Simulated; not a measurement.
# The substitutional impurity Ba_Al in Al2O3 (R-3c) at charge +1, part 2 of 2

How does the lattice of Al2O3 (R-3c) respond to Ba_Al at charge +1, and which states lie at the filling edge? The model is a cell of 80 host atoms with 1 Al taken out and 1 Ba put in.

Plane-wave PAW DFT, PBEsol; relaxation and single points of a defect supercell at fixed charge in a uniform background.

So far: Starting point; Geometry, PBEsol.

## 3. Single point

Level of this step: plane-wave PAW DFT, PBEsol; single point of a charged defect supercell on the structure relaxed with PBEsol; PAW set soft_1.

Defect states can disperse in a cell of this size, so the energy is taken again at a 2×2×2 shifted mesh, on the relaxed structure. This run also reports how far each state near the gap is spread.

The sampling is now a 2×2×2 shifted mesh.

qp1.point/input.yaml

```yaml
crystal:
  checkpoint: "../qp1.relax.run"
  host: checkpoint
total_charge: 1
basis:
  ecutwfc: 420
  xc_grid: 2
hamiltonian:
  xc: pbesol
  pseudopotentials: { kind: paw, paw: { folder: soft_1 }, xc_functional: pbe }
kpoints:
  mp_grid: { grid: [2, 2, 2], shift: [0.5, 0.5, 0.5] }
scf:
  occupations: { method: fermi_dirac, width: 0.01 }
  max_iter: 100
output:
  forces: true
  eigenvalues: true
  charged_corrections:
    epsilon: [3.29, 3.29, 3.26]
    static_epsilon: [9.66, 9.66, 11.75]
    defect_position: [0.426023, 0.426023, 0.426023]
  eigenstates: { localisation: true }
  populations: true
  band_densities: [{ bands: [v1, v1] }, { bands: [c1, c1] }]
  write_density: true
  write_potential: true
  volumetric_format: npy
  elf: true
checkpoint:
  read: "../qp1.relax.run"
  write: "../qp1.point.run"
  compress: false
  write_wavefunctions: false
  write_every: 100000
```

Run with:

```
> dft run input.yaml --threads 4 --pin off --max-ram 7536MiB --backend cpu --events-out ev --progress --plain --runs-dir out
```

Numbers of over 12 decimals in the logs are rounded to 6 here.

Output:

```text
[...]
crystal.checkpoint: the structure is that of <dir>, a `relax` run, at its step 12: its result, under pbesol at a charge of 1 e; 80 atoms read, 0 with a starting moment; crystal.structure_sha256 for this input is
[...]
Crystal: 80 atoms, lattice volume = 684.717 Å³
Basis set: ecut = 420 eV, 13355 PW (Γ), exchange–correlation on 144×144×144 points (8 copies of the dense FFT grid, shifted against one another)
Bands: 275, of which v1, the nominal top of the filled ones, is band 195 counted from 1 (194 counted from 0)
Symmetry: 1 space group operations
[...]
k-points: 4 of 8 (time reversal used)
[...]
Stability of the state it starts from, as read at its close in the unpolarized treatment: not read negative (Ritz values of 1 − χ₀K, real part plus size of imaginary part, from 1.1 to 1.5, by its mixing steps under no symmetry)
[...]
iter 1 solved again at ethr=8.64e-5 eV; its pass at ethr=3.10e-3 eV (dr2=3.37e-1 eV) is discarded
[...]
SCF iter   9: F=-49169.588943 eV  HF=-49169.588943 eV  |F-HF|=8.21e-9  |Δ(HF+E_count)|=   1.31e-8  Δρ=8.93e-7  dr2=9.14e-9  ethr=2.56e-11  ⟨swp⟩=17.8  Hψ=8292  notcnv=0
SCF 1 converged in 9 iterations: F = -49169.588943 eV  dr2 = 9.14e-9
[...]
SCF converged after 9 iterations
Free energy (F): -49169.588943 eV
[...]
Internal energy: -49169.583231 eV  (E = F + TS)
E sigma→0 (E₀):  -49169.586087 eV
Entropy (-TS):   -0.005712 eV (-0.071 meV/atom)
Fermi energy:    8.514935 eV
[...]
--- Forces (eV/Å), atoms counted from 1 ---
  atom   1  Al     0.01890089    -0.03337547     0.00635765
  atom   2  Ba     0.08761944    -0.24944072    -0.03130670
  [... 15 atoms left out ...]
  atom  18  O     -0.03468407    -0.00072373    -0.05179215
  [... 1 atom left out ...]
  atom  20  O     -0.12648719     0.08805178    -0.02834953
  [... 4 atoms left out ...]
  atom  25  O      0.03830789     0.01247326    -0.00062235
  atom  26  O      0.12191266    -0.21053365     0.04526662
  [... 6 atoms left out ...]
  atom  33  Al    -0.05324600    -0.02261745     0.04613805
  [... 13 atoms left out ...]
  atom  47  O     -0.01361178    -0.02270237     0.01034768
  [... 1 atom left out ...]
  atom  49  O      0.04121340     0.08381203    -0.04183244
  [... 3 atoms left out ...]
  atom  53  Al    -0.03931432    -0.03542228    -0.05506489
  [... 27 atoms left out ...]
  max |Σ_I F_I| component: 6.76e-5 eV/Å
[...]
F Makov-Payne    = n/a  (the rows are of the electrons' constant alone; dft place-levels tells what screens the charge)
[...]
--- Band table (eV) ---
[...]
[... further k-points left out ...]
--- Löwdin populations: 80 sites ---
  site symbol       q [e]
     0     Al      1.7884
     1     Ba      7.6427
  [... 15 atoms left out ...]
    17      O      6.7776
  [... 1 atom left out ...]
    19      O      6.7698
  [... 4 atoms left out ...]
    24      O      6.8124
    25      O      6.6898
  [... 6 atoms left out ...]
    32     Al      1.7825
  [... 13 atoms left out ...]
    46      O      6.8065
  [... 1 atom left out ...]
    48      O      6.7877
  [... 3 atoms left out ...]
    52     Al      1.7729
  [... 27 atoms left out ...]
  spilling = 0.008388 (of n_electrons = 390.000000)
--- Band densities, each state counted as filled ---
  window                                       electrons  max residual (eV)  cut levels
  bands: [v1, v1]                               2.000000             3.3e-9           0
  bands: [c1, c1]                               2.000000             8.5e-5           0
```

Wall time 60 s (4 threads of Arm Neoverse V2, shared host); peak memory 3.6 GiB.

Under PBEsol at a 2×2×2 shifted mesh the largest force component on this structure is 0.25 eV/Å, so it isn't at rest in these settings.

States next to the filling edge at the first k-point, on the run's own zero (eigenstates.tsv). The participation number counts the atoms that a state is spread over, of 80; bands count from 0.

| spin | band | energy (eV) | occupation | participation | largest share on | share |
| --- | --- | --- | --- | --- | --- | --- |
| both | 189 | 7.695 | 2.00 | 35.2 | O35 | 0.07 |
| both | 190 | 7.745 | 2.00 | 37.5 | O66 | 0.07 |
| both | 191 | 7.854 | 2.00 | 31.5 | O18 | 0.09 |
| both | 192 | 7.870 | 2.00 | 37.4 | O47 | 0.05 |
| both | 193 | 8.057 | 2.00 | 9.8 | O47 | 0.19 |
| both | 194 | 8.504 | 1.49 | 9.9 | O20 | 0.18 |
| both | 195 | 8.775 | 0.00 | 9.0 | O26 | 0.22 |
| both | 196 | 14.345 | 0.00 | 77.4 | O38 | 0.02 |
| both | 197 | 15.755 | 0.00 | 68.5 | Ba2 | 0.04 |
| both | 198 | 16.167 | 0.00 | 16.6 | Ba2 | 0.21 |
| both | 199 | 16.368 | 0.00 | 16.5 | Ba2 | 0.20 |

Valence electrons by atom (Löwdin), nearest atoms first, with the excess over far atoms of the same element, which can also hold differences between inequivalent host sites (the log counts sites from 0):

| atom | distance from the centre (Å) | electrons | excess |
| --- | --- | --- | --- |
| Ba2 | 0.57 | 7.643 | - |
| O18 | 2.05 | 6.778 | 0.008 |
| O47 | 2.14 | 6.806 | 0.037 |
| O25 | 2.14 | 6.812 | 0.043 |
| O49 | 2.25 | 6.788 | 0.018 |
| O20 | 2.27 | 6.770 | 0.000 |
| O26 | 2.39 | 6.690 | -0.080 |
| Al1 | 2.58 | 1.788 | 0.054 |

ELF in the ac plane at fractional y = 0.426, through the centre, with atoms of Ba and O and Al within 0.45 Å of it. It is the smooth field of the valence electrons, not physical close to the nuclei.

Values, 13 rows by 16 columns, each cell a mean:
```
0.27 0.16 0.16 0.57 0.48 0.19 0.04 0.06 0.25 0.14 0.15 0.52 0.42 0.16 0.04 0.06
0.10 0.13 0.08 0.36 0.70 0.42 0.11 0.06 0.12 0.19 0.11 0.44 0.75 0.42 0.10 0.07
0.39 0.08 0.29 0.47 0.31 0.17 0.29 0.60 0.35 0.07 0.06 0.16 0.30 0.22 0.29 0.64
0.77 0.39 0.45 0.79 0.76 0.35 0.39 0.78 0.76 0.42 0.15 0.63 0.72 0.34 0.37 0.77
0.77 0.71 0.24 0.64 0.75 0.59 0.14 0.48 0.78 0.74 0.23 0.58 0.77 0.76 0.30 0.42
0.14 0.22 0.12 0.11 0.23 0.35 0.50 0.40 0.22 0.28 0.13 0.14 0.51 0.78 0.60 0.09
0.16 0.07 0.20 0.37 0.14 0.47 0.68 0.51 0.64 0.12 0.20 0.36 0.19 0.21 0.21 0.09
0.19 0.20 0.16 0.63 0.61 0.23 0.64 0.41 0.69 0.47 0.18 0.66 0.65 0.28 0.05 0.03
0.16 0.09 0.07 0.23 0.55 0.28 0.15 0.46 0.71 0.56 0.09 0.26 0.58 0.33 0.21 0.36
0.69 0.23 0.10 0.41 0.41 0.16 0.42 0.66 0.49 0.18 0.13 0.46 0.41 0.16 0.41 0.77
0.79 0.68 0.20 0.69 0.81 0.65 0.28 0.73 0.75 0.65 0.21 0.71 0.80 0.64 0.25 0.68
0.46 0.56 0.20 0.31 0.72 0.80 0.46 0.22 0.64 0.71 0.27 0.32 0.73 0.80 0.45 0.13
0.07 0.05 0.11 0.16 0.20 0.50 0.48 0.10 0.08 0.12 0.10 0.12 0.21 0.51 0.44 0.10
```
Columns run along a (10.3 Å), rows up along c (10.3 Å). Atoms in or near the plane, at fractional coordinates: Ba at (0.45, 0.43), O at (0.03, 0.22), O at (0.27, 0.13), Al at (0.42, 0.93), O at (0.02, 0.72), O at (0.23, 0.68), Al at (0.93, 0.43), O at (0.53, 0.20), O at (0.77, 0.13), Al at (0.92, 0.93), O at (0.52, 0.72), O at (0.78, 0.62).

Electrostatic potential energy in the ac plane at fractional y = 0.426, through the centre, with atoms of Ba and O and Al within 0.45 Å of it. With pseudopotentials it is smooth inside the atoms' cores, unlike the true potential.

Ten even steps from '_' (-26 eV) to '@' (14 eV), each cell a mean:
```
%%@@@@@@@@@@@@@@%%**++%%%%++**@@@@@@@@@@@@@@@@##++##%%**++
**%%@@@@@@@@%%%%%%##++%%@@@@++##@@@@@@@@@@%%%%%%****@@@@**
++##@@@@@@@@%%%%%%%%##++##%%++**%%@@@@@@%%%%##%%%%****%%##
++##@@@@@@%%##**##%%%%##**++++**%%@@@@@@%%##**##%%%%**++++
##%%@@@@@@@@%%**++**%%%%%%####%%%%@@@@@@%%**++++##%%%%%%##
**%%@@@@@@##++******##%%%%**++%%@@@@@@@@@@##**++**%%%%##==
__==%%@@@@==____==##%%%%%%--__::##@@@@@@@@##****##%%%%##..
..::**%%@@##::____**%%@@@@##::__--%%@@@@@@==..::##%%@@@@++
##**##%%%%@@##==::++%%@@@@@@%%++++%%%%%%@@**..__::%%@@@@@@
@@@@@@%%%%%%@@@@%%######%%%%@@@@@@%%%%%%@@@@**::::##@@@@@@
@@@@@@@@@@@@@@@@%%##++--==**%%@@@@@@@@@@@@@@@@%%**##%%@@@@
@@@@@@@@@@@@@@@@@@##--______--##%%@@@@@@@@@@@@%%++++++**%%
%%@@@@@@@@@@@@@@@@%%==________::##%%@@@@@@@@@@%%++**%%##++
++%%@@@@@@@@%%%%@@@@##::________==##@@@@@@%%%%%%**++@@@@##
++##@@@@@@@@%%##%%@@%%##--______::**%%@@%%%%%%%%%%****%%##
++**%%@@@@%%##****##%%%%##++----==##%%%%%%##**##%%%%**++++
##%%@@@@@@@@##++++++##%%@@%%%%####%%%%@@%%##++++##%%%%%%##
++%%@@@@@@@@%%##++++**%%%%####%%@@@@@@@@@@%%**++**##%%##--
__--%%@@@@@@%%****####%%%%==__--##@@@@@@@@##**######%%##..
....++%%@@@@##::..==%%@@@@**..__::%%@@@@%%--__::##%%@@@@**
%%**##%%%%@@%%==____**@@@@@@##----##%%@@@@**..__--%%@@@@@@
@@@@@@%%%%%%@@%%++::++@@@@@@@@@@%%%%%%%%@@@@**----%%@@@@@@
@@@@@@@@@@@@@@@@%%######%%@@@@@@@@@@@@@@@@@@@@%%####%%@@@@
@@@@@@@@@@@@@@@@%%**++++++##@@@@@@@@@@@@@@@@%%##++++++**%%
```
Columns run along a (10.3 Å; values clipped at the 3rd and 97th percentile), rows up along c (10.3 Å). Atoms in or near the plane, at fractional coordinates: Ba at (0.45, 0.43), O at (0.03, 0.22), O at (0.27, 0.13), Al at (0.42, 0.93), O at (0.02, 0.72), O at (0.23, 0.68), Al at (0.93, 0.43), O at (0.53, 0.20), O at (0.77, 0.13), Al at (0.92, 0.93), O at (0.52, 0.72), O at (0.78, 0.62).

Valence density in the ac plane at fractional y = 0.426, through the centre, with atoms of Ba and O and Al within 0.45 Å of it. It is the smooth field of the valence electrons, not physical close to the nuclei.

Values in e/Å³, 13 rows by 16 columns, each cell a mean:
```
0.2 0.1 0.2 0.4 0.5 0.2 0.1 0.1 0.2 0.1 0.1 0.4 0.4 0.2 0.1 0.1
0.2 0.1 0.1 0.3 0.6 0.4 0.2 0.1 0.2 0.2 0.1 0.4 0.7 0.4 0.2 0.1
0.4 0.1 0.3 0.5 0.3 0.2 0.3 0.6 0.3 0.1 0.1 0.2 0.3 0.3 0.4 0.7
2.4 0.5 0.5 3.0 2.5 0.4 0.3 1.9 2.4 0.4 0.2 0.6 1.0 0.4 0.3 1.8
1.4 0.8 0.2 1.1 2.7 0.9 0.2 0.5 1.8 0.9 0.2 0.6 3.3 2.1 0.3 0.4
0.1 0.2 0.1 0.1 0.3 0.5 0.7 0.4 0.2 0.2 0.1 0.1 0.7 1.3 0.5 0.1
0.1 0.1 0.2 0.3 0.2 0.5 1.2 1.1 0.7 0.2 0.2 0.3 0.2 0.2 0.2 0.1
0.2 0.2 0.2 0.5 0.5 0.3 0.9 1.1 1.3 0.5 0.2 0.6 0.7 0.3 0.1 0.1
0.2 0.1 0.1 0.2 0.4 0.2 0.2 0.6 0.9 0.5 0.1 0.2 0.5 0.3 0.2 0.3
1.3 0.2 0.1 0.3 0.4 0.2 0.3 1.0 0.8 0.2 0.1 0.4 0.4 0.2 0.4 1.5
2.9 1.0 0.2 0.8 2.6 1.1 0.3 1.5 3.7 1.0 0.2 0.9 2.7 1.0 0.2 1.1
0.4 0.5 0.2 0.3 1.8 2.1 0.4 0.2 0.9 0.8 0.2 0.3 1.9 2.0 0.4 0.1
0.1 0.1 0.1 0.2 0.2 0.4 0.3 0.1 0.1 0.1 0.1 0.1 0.2 0.4 0.3 0.1
```
Columns run along a (10.3 Å), rows up along c (10.3 Å). Atoms in or near the plane, at fractional coordinates: Ba at (0.45, 0.43), O at (0.03, 0.22), O at (0.27, 0.13), Al at (0.42, 0.93), O at (0.02, 0.72), O at (0.23, 0.68), Al at (0.93, 0.43), O at (0.53, 0.20), O at (0.77, 0.13), Al at (0.92, 0.93), O at (0.52, 0.72), O at (0.78, 0.62).

From the caveats of place-levels on the PBEsol run of this state at a 2×2×2 shifted mesh, each cut to its opening words:

- charge +1: it parts from the run at its places by a charge that spreads by about 2 Å along one vector (1.4 Å or more is wide), by its potential at epsilon [3.29, 3.29, [...]
- charge +1: its alignment with the host at atomic sites is doubtful: the mean over the far sites moves by -0.1029 eV from their farther parts to their nearer, more than [...]
- charge +1: its displacements don't fall off away from the defect: farther atoms stand 0.024 Å off the host's places

## 4. What came out

```yaml
charge: +1
total_moment: none, the run has no spin polarisation
energy_over_the_lowest_state_of_this_charge_uncorrected: 0.16 eV
energy_gained_in_the_first_finished_relaxation_of_this_state_as_set_up: 13.03 eV, from the randomly displaced start
largest_displacement_from_the_ideal_sites: 0.58 Å
neighbours_of_ba2: O 2.11, O 2.20, O 2.20, O 2.50, O 2.50, O 2.55 Å
correction_by_place_levels_image_charge_and_alignment_pbesol: 0.57 eV
move_of_ba2_off_its_site: 0.57 Å
states_at_the_filling_edge: filled in part
```

In words: At charge +1 the cell relaxes by 13.03 eV from its start (a figure that depends in part on that start) in its first finished relaxation; after the last one (PBEsol) atoms stand up to 0.58 Å from the ideal sites. place-levels (PBEsol) holds charge +1 at 2 μB (lowest) and 0 μB (0.16 eV over the lowest), and puts (+1/0) at 0.73 eV above the valence top, with a gap of 6.04 eV. Another run of this charge, with another spin or start, lies 0.16 eV lower under PBEsol at a 2×2×2 shifted mesh, a margin that sampling or further relaxation can turn. The energy fell by 13.027 eV from the randomly displaced start; against the sites as typed, O26 ends farthest off, by 0.58 Å, once the mean shift is taken out. Under PBEsol at a 2×2×2 shifted mesh, some levels at the filling edge are filled in part, under a smearing of 0.01 eV. What this leaves open: PBEsol makes the gap too small and tends to spread out bound carriers; spin–orbit coupling, which can matter with heavy atoms, is left out; force components of up to 0.25 eV/Å remain in a run at the final settings.

[Logs are printed without paths, hosts, clocks, repeated set-up lines and the standing remarks that a program may print on its own settings, such as how far it seeks lower states.]

[Hosts, paths, dates, database ids (printed as entryN), source tags and the programs' standing remarks are cut or masked in the printed files.]

[A defect's name tells the site on which it was built; relaxed atoms can leave that site.]

[For some hosts the program warned that the k-mesh of the response run may be too coarse for force constants and the static dielectric constant; such warnings are not shown here.]
